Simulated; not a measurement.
# P (layers cut from the bulk crystal): band edges against the vacuum level

How far do hybrids and GW move each band edge of P (layers cut from the bulk crystal) on an absolute scale?

Main program and level: unnamed code; density functionals and G0W0, plane waves, PAW, Coulomb interaction cut off across the vacuum.

This is a report of a sequence of runs, with most program output left out.

### 1. The starting structure

The cell holds 4 atoms: 4 P. Cell: a = 4.440 Å, b = 3.297 Å, c = 27.400 Å, α = 90.0°, β = 90.0°, γ = 90.0°. It derives from P. Vacuum lies along c.

As a file:

```cif
data_structure
_symmetry_space_group_name_H-M 'P 1'
_symmetry_Int_Tables_number 1
_cell_length_a 4.4397
_cell_length_b 3.2973
_cell_length_c 27.4000
_cell_angle_alpha 90.000
_cell_angle_beta 90.000
_cell_angle_gamma 90.000
_cell_volume 401.11
loop_
_atom_site_label
_atom_site_type_symbol
_atom_site_fract_x
_atom_site_fract_y
_atom_site_fract_z
_atom_site_occupancy
P1 P 0.41751 0.39838 0.46128 1
P2 P 0.08249 0.89838 0.46128 1
P3 P 0.91751 0.89838 0.53872 1
P4 P 0.58249 0.39838 0.53872 1
```

The structure was relaxed with PBE-D3(BJ). The runs that relaxed it are not among those shown. The default PAW set here is soft_1. Its files were made with PBE. The Coulomb interaction is cut off across the vacuum.

### 2. PBE, 4×6×1 mesh

Levels along a band path, at the cheap level, show where the edges lie and whether the meshes to come will hold them.

This step: DFT, PBE, plane waves, PAW.

input.yaml reads:

```yaml
crystal:
  lattice:
    - [4.4396593299, 0.0, 0.0]
    - [0.0, 3.2973472277, 0.0]
    - [0.0, 0.0, 27.4]
  atoms:
    - { symbol: P, position: [0.4175149717, 0.3983795, 0.4612761587] }
    - { symbol: P, position: [0.0824850283, 0.8983795, 0.4612761587] }
    - { symbol: P, position: [0.9175149717, 0.8983795, 0.5387238413] }
    - { symbol: P, position: [0.5824850283, 0.3983795, 0.5387238413] }
  periodic: [true, true, false]
kpoints:
  mp_grid: { grid: [4, 6, 1] }
  band_path:
    path: [[0, 0, 0], [0.5, 0, 0], [0.5, 0.5, 0], [0, 0.5, 0], [0, 0, 0]]
    npoints: 10
hamiltonian:
  xc: pbe
  pseudopotentials: { kind: paw, paw: { folder: "./paw" } }
scf:
  occupations: { method: fermi_dirac, width: 0.02 }
  n_extra_bands: 5
output:
  eigenvalues: true
  write_density: true
  write_potential: true
  elf: true
  volumetric_format: npy
```

The run is started by

```
dft run input.yaml --threads 3 --pin off --max-ram 92160MiB --backend cuda --events-out ev --progress --plain --runs-dir out --devices 1 --max-vram 13GiB
```

Wall time 18 s (1 × NVIDIA H100 80GB HBM3 (shared by 6 runs) with 3 threads of AMD EPYC 7R13 (Zen 3), shared host); peak memory 0.97 GiB.

Numbers from this step:

| Quantity | Value |
| --- | --- |
| filled bands | 10 |
| gap | 0.7343 eV |
| valence top at | k = (0.000, 0.050, 0.000) |
| conduction bottom at | Γ |
| least direct gap | 0.7355 eV |
| cell height | 27.4 Å |
| thickness between outer atoms | 2.122 Å |
| ionisation potential (top face) | 4.909 eV |
| electron affinity (top face) | 4.175 eV |

The gap is indirect, with the least direct gap 0.001 eV higher.

Table of planar mean of the electrostatic potential energy by height above the sheet's middle:

height above the sheet's middle (Å), planar mean of the electrostatic potential energy (eV) and a bar from the least value:
```
       -5        0.0 ##############################
       -4        0.0 ##############################
       -3       -0.2 ##############################
       -2       -3.6 ########################
       -1      -18.1 
        0       -5.3 #####################
        1      -18.1 
        2       -3.6 ########################
        3       -0.2 ##############################
        4        0.0 ##############################
        5        0.0 ##############################
```

### 3. r2SCAN, 6×8×1 mesh

The meta-GGA depends on the orbitals through the kinetic-energy density, which usually opens the gap somewhat.

This step: DFT, r2SCAN, plane waves, PAW.

input.yaml, the sections that differ from step 2:

```yaml
kpoints:
  mp_grid: { grid: [6, 8, 1] }
  band_path:
    path:
      - [0.0, 0.0, 0.0]
      - [0.5, 0.0, 0.0]
      - [0.5, 0.5, 0.0]
      - [0.0, 0.5, 0.0]
      - [0.0, 0.05, 0.0]
    npoints: 1
hamiltonian:
  xc: r2scan
  pseudopotentials: { kind: paw, paw: { folder: "./paw" } }
scf:
  occupations: { method: fixed }
  n_extra_bands: 5
# crystal, output: as in step 2
```

It took 18 s on 1 × NVIDIA H100 80GB HBM3 (shared by 6 runs) with 3 threads; peak memory 1.5 GiB.

Numbers from this step:

| Property | Result |
| --- | --- |
| gap | 0.9030 eV |
| valence top at | k = (0.000, 0.050, 0.000) |
| conduction bottom at | Γ |
| least direct gap | 0.9031 eV |
| cell height | 27.40 Å |
| thickness between outer atoms | 2.122 Å |
| ionisation potential (top face) | 5.089 eV |
| electron affinity (top face) | 4.186 eV |

The gap stands +0.17 eV against PBE.

### 4. HSE06, 4×6×1 mesh

HSE06 mixes in a quarter of exact exchange at short range. Exchange couples all pairs of k points, which makes a full band path dear, so levels are read on the mesh and at chosen points.

This step: DFT, HSE06, plane waves, PAW.

input.yaml: that of step 3 with these lines changed.

```diff
@@ -12,3 +12,3 @@
 kpoints:
-  mp_grid: { grid: [6, 8, 1] }
+  mp_grid: { grid: [4, 6, 1] }
   band_path:
@@ -22,3 +22,3 @@
 hamiltonian:
-  xc: r2scan
+  xc: hse06
   pseudopotentials: { kind: paw, paw: { folder: "./paw" } }
@@ -27,7 +27,4 @@
   n_extra_bands: 5
+  convergence: { dr2_threshold: 1.0e-10 }
 output:
   eigenvalues: true
-  write_density: true
-  write_potential: true
-  elf: true
-  volumetric_format: npy
```

Elapsed: 39 s, on 1 × NVIDIA H100 80GB HBM3 (shared by 6 runs) with 3 threads; peak memory 1.8 GiB.

Numbers from this step:

```
gap                             : 1.411 eV
valence top at                  : Γ
conduction bottom at            : Γ
least direct gap                : 1.411 eV
ionisation potential (top face) : 5.351 eV
electron affinity (top face)    : 3.940 eV
```

The gap stands +0.68 eV against PBE.

### 5. PBE0, 4×6×1 mesh

PBE0 differs from HSE06 by long-range exchange, so the pair shows what that tail is worth.

This step: DFT, PBE0, plane waves, PAW.

input.yaml: that of step 4 with these lines changed.

```diff
@@ -22,3 +22,3 @@
 hamiltonian:
-  xc: hse06
+  xc: pbe0
   pseudopotentials: { kind: paw, paw: { folder: "./paw" } }
@@ -27,4 +27,7 @@
   n_extra_bands: 5
-  convergence: { dr2_threshold: 1.0e-10 }
 output:
   eigenvalues: true
+  write_density: true
+  write_potential: true
+  elf: true
+  volumetric_format: npy
```

Elapsed: 36 s, on 1 × NVIDIA H100 80GB HBM3 (shared by 6 runs) with 3 threads; peak memory 1.8 GiB.

Numbers from this step:

* gap: 2.098 eV
* valence top at: Γ
* conduction bottom at: Γ
* least direct gap: 2.098 eV
* ionisation potential (top face): 5.699 eV
* electron affinity (top face): 3.601 eV

The gap stands +1.36 eV against PBE.

### 6. G0W0@PBE, 117 bands, 6×8×1 mesh

Now the one-shot GW correction: screening in the RPA, then the self-energy of the levels asked for.

This step: G0W0 on PBE, plane waves, PAW.

input.yaml reads:

```yaml
crystal:
  lattice:
    - [4.4396593299, 0.0, 0.0]
    - [0.0, 3.2973472277, 0.0]
    - [0.0, 0.0, 27.4]
  atoms:
    - { symbol: P, position: [0.4175149717, 0.3983795, 0.4612761587] }
    - { symbol: P, position: [0.0824850283, 0.8983795, 0.4612761587] }
    - { symbol: P, position: [0.9175149717, 0.8983795, 0.5387238413] }
    - { symbol: P, position: [0.5824850283, 0.3983795, 0.5387238413] }
  periodic: [true, true, false]
kpoints:
  mp_grid: { grid: [6, 8, 1] }
hamiltonian:
  xc: pbe
  pseudopotentials: { kind: paw, paw: { folder: "./paw" } }
scf:
  occupations: { method: fixed }
gw:
  n_empty_bands: 107
  ecut_chi: 24.0
  qp_bands: [v2, c2]
  qp_kpoints: band_edges
  screening: { model: contour_deformation }
```

Run time: 30 s. Hardware: 1 × NVIDIA H100 80GB HBM3 (shared by 6 runs) with 3 threads; peak memory 1.5 GiB.

Numbers from this step:

| Quantity | Value |
| --- | --- |
| bands summed | 117 |
| plane waves in the screening matrix | 117 |
| G0W0 gap on the mesh | 1.431 eV |
| k of the valence top | 0, 0, 0 |
| k of the conduction bottom | 0, 0.125, 0 |
| starting gap on the mesh | 0.7373 eV |
| least direct G0W0 gap on the computed points | 1.440 eV |

The gap on the mesh goes from 0.74 eV to 1.43 eV, a correction of +0.69 eV, though a band edge has moved to another state. The program marks an edge row as in doubt.

### 7. G0W0@PBE, 312 bands, 6×8×1 mesh

Bands and screening cutoff are moved together, since each hides the error of the other.

input.yaml: that of step 6 with these lines changed.

```diff
@@ -19,4 +19,4 @@
 gw:
-  n_empty_bands: 107
-  ecut_chi: 24.0
+  n_empty_bands: 302
+  ecut_chi: 48.0
   qp_bands: [v2, c2]
```

Wall time 36 s (1 × NVIDIA H100 80GB HBM3 (shared by 6 runs) with 3 threads); peak memory 2.2 GiB.

This step gave:

| Item | Value |
| --- | --- |
| bands summed | 312 |
| plane waves in the screening matrix | 309 |
| G0W0 gap on the mesh | 1.400 eV |
| k of the valence top | 0, 0, 0 |
| k of the conduction bottom | 0, 0, 0 |
| starting gap on the mesh | 0.7373 eV |
| least direct G0W0 gap on the computed points | 1.400 eV |

Against the run with 6×8×1 mesh, 107 empty bands, screening to 24 eV, the gap moves by −0.03 eV.

### 8. G0W0@PBE, 661 bands, 6×8×1 mesh

input.yaml: that of step 7 with these lines changed.

```diff
@@ -18,5 +18,6 @@
   occupations: { method: fixed }
+  convergence: { dr2_threshold: 1.0e-10 }
 gw:
-  n_empty_bands: 302
-  ecut_chi: 48.0
+  n_empty_bands: 651
+  ecut_chi: 80.0
   qp_bands: [v2, c2]
```

Run time: 83 s. Hardware: 1 × NVIDIA H100 80GB HBM3 (shared by 6 runs) with 3 threads; peak memory 4.1 GiB; 1.9 min of CPU time.

This step gave:

- bands summed: 661
- plane waves in the screening matrix: 653
- G0W0 gap on the mesh: 1.513 eV
- k of the valence top: 0, 0, 0
- k of the conduction bottom: 0, 0, 0
- starting gap on the mesh: 0.7373 eV
- least direct G0W0 gap on the computed points: 1.513 eV

Against the run with 6×8×1 mesh, 302 empty bands, screening to 48 eV, the gap moves by +0.11 eV.

### 9. G0W0@PBE, 1207 bands, 6×8×1 mesh

input.yaml: that of step 8 with these lines changed.

```diff
@@ -18,6 +18,5 @@
   occupations: { method: fixed }
-  convergence: { dr2_threshold: 1.0e-10 }
 gw:
-  n_empty_bands: 651
-  ecut_chi: 80.0
+  n_empty_bands: 1197
+  ecut_chi: 120.0
   qp_bands: [v2, c2]
```

Wall time 2.2 min (1 × NVIDIA H100 80GB HBM3 (shared by 6 runs) with 3 threads); peak memory 8.2 GiB.

This step gave:

```
bands summed                                 : 1207
plane waves in the screening matrix          : 1143
G0W0 gap on the mesh                         : 1.554 eV
k of the valence top                         : 0, 0, 0
k of the conduction bottom                   : 0, 0, 0
starting gap on the mesh                     : 0.7373 eV
least direct G0W0 gap on the computed points : 1.554 eV
```

Against the run with 6×8×1 mesh, 651 empty bands, screening to 80 eV, the gap moves by +0.04 eV.

### 10. Edges on one scale

Energies in eV below the vacuum level of the top face. Times are wall times on 1 × NVIDIA H100 80GB HBM3 (shared by 6 runs) with 3 threads of AMD EPYC 7R13 (Zen 3), shared host. The host was busy with other work, so they are no guide to cost.

```csv
level,mesh,ionisation potential,electron affinity,difference,time
PBE,4×6×1,4.91,4.17,0.73,18 s
r2SCAN,6×8×1,5.09,4.19,0.90,18 s
HSE06,4×6×1,5.35,3.94,1.41,39 s
PBE0,4×6×1,5.70,3.60,2.10,36 s
"G0W0@PBE, 117 bands",6×8×1,4.78,3.35,1.43,30 s
"G0W0@PBE, 312 bands",6×8×1,5.09,3.69,1.40,36 s
"G0W0@PBE, 661 bands",6×8×1,5.32,3.81,1.51,83 s
"G0W0@PBE, 1207 bands",6×8×1,5.45,3.90,1.55,2.2 min
```

### 11. Outcome

* PBE: IP 4.91 eV, EA 4.17 eV
* r2SCAN: IP 5.09 eV, EA 4.19 eV
* HSE06: IP 5.35 eV, EA 3.94 eV
* PBE0: IP 5.70 eV, EA 3.60 eV
* G0W0@PBE, 1207 bands (short of the band limit): IP 5.45 eV, EA 3.90 eV
* estimated G0W0 limit: IP 5.61 eV, EA 4.01 eV
* known limits: not at the basis limit; coarse mesh for a sheet

**Reading.** From 117 to 1207 bands the ionisation potential grows by +0.68 eV while the gap changes by +0.12 eV. A line in one over the bands estimates limits of 5.61 eV and 4.01 eV; the pair below gives 5.54 eV for the first, so the estimate is still climbing and is likely low. Against PBE, G0W0 at that limit moves the valence edge by −0.70 eV and the conduction edge by +0.17 eV. Absolute G0W0 levels, the valence edge above all, usually converge more slowly with bands than the gap, and all values hold for this one mesh. The mesh in the plane is coarse for a sheet; gap and any exciton binding can still move on denser ones. The program marks a band-edge row as in doubt, so the gap is less sure than its digits.

[Paths, hosts, dates, memory and timing lines, banners, echoed tables and standing remarks are left out of the program output.]

[Logs are printed without paths, hosts, clocks, repeated set-up lines and the standing remarks that a program may print on its own settings, such as how far it seeks lower states.]

[Runs of the session that timed out or met a known fault of the program may be left out.]

[Cells called generated may have been cut or substituted from an entry of the Crystallography Open Database or the Materials Project.]

[Hosts, paths, dates, database ids (printed as entryN), source tags and the programs' standing remarks are cut or masked in the printed files.]
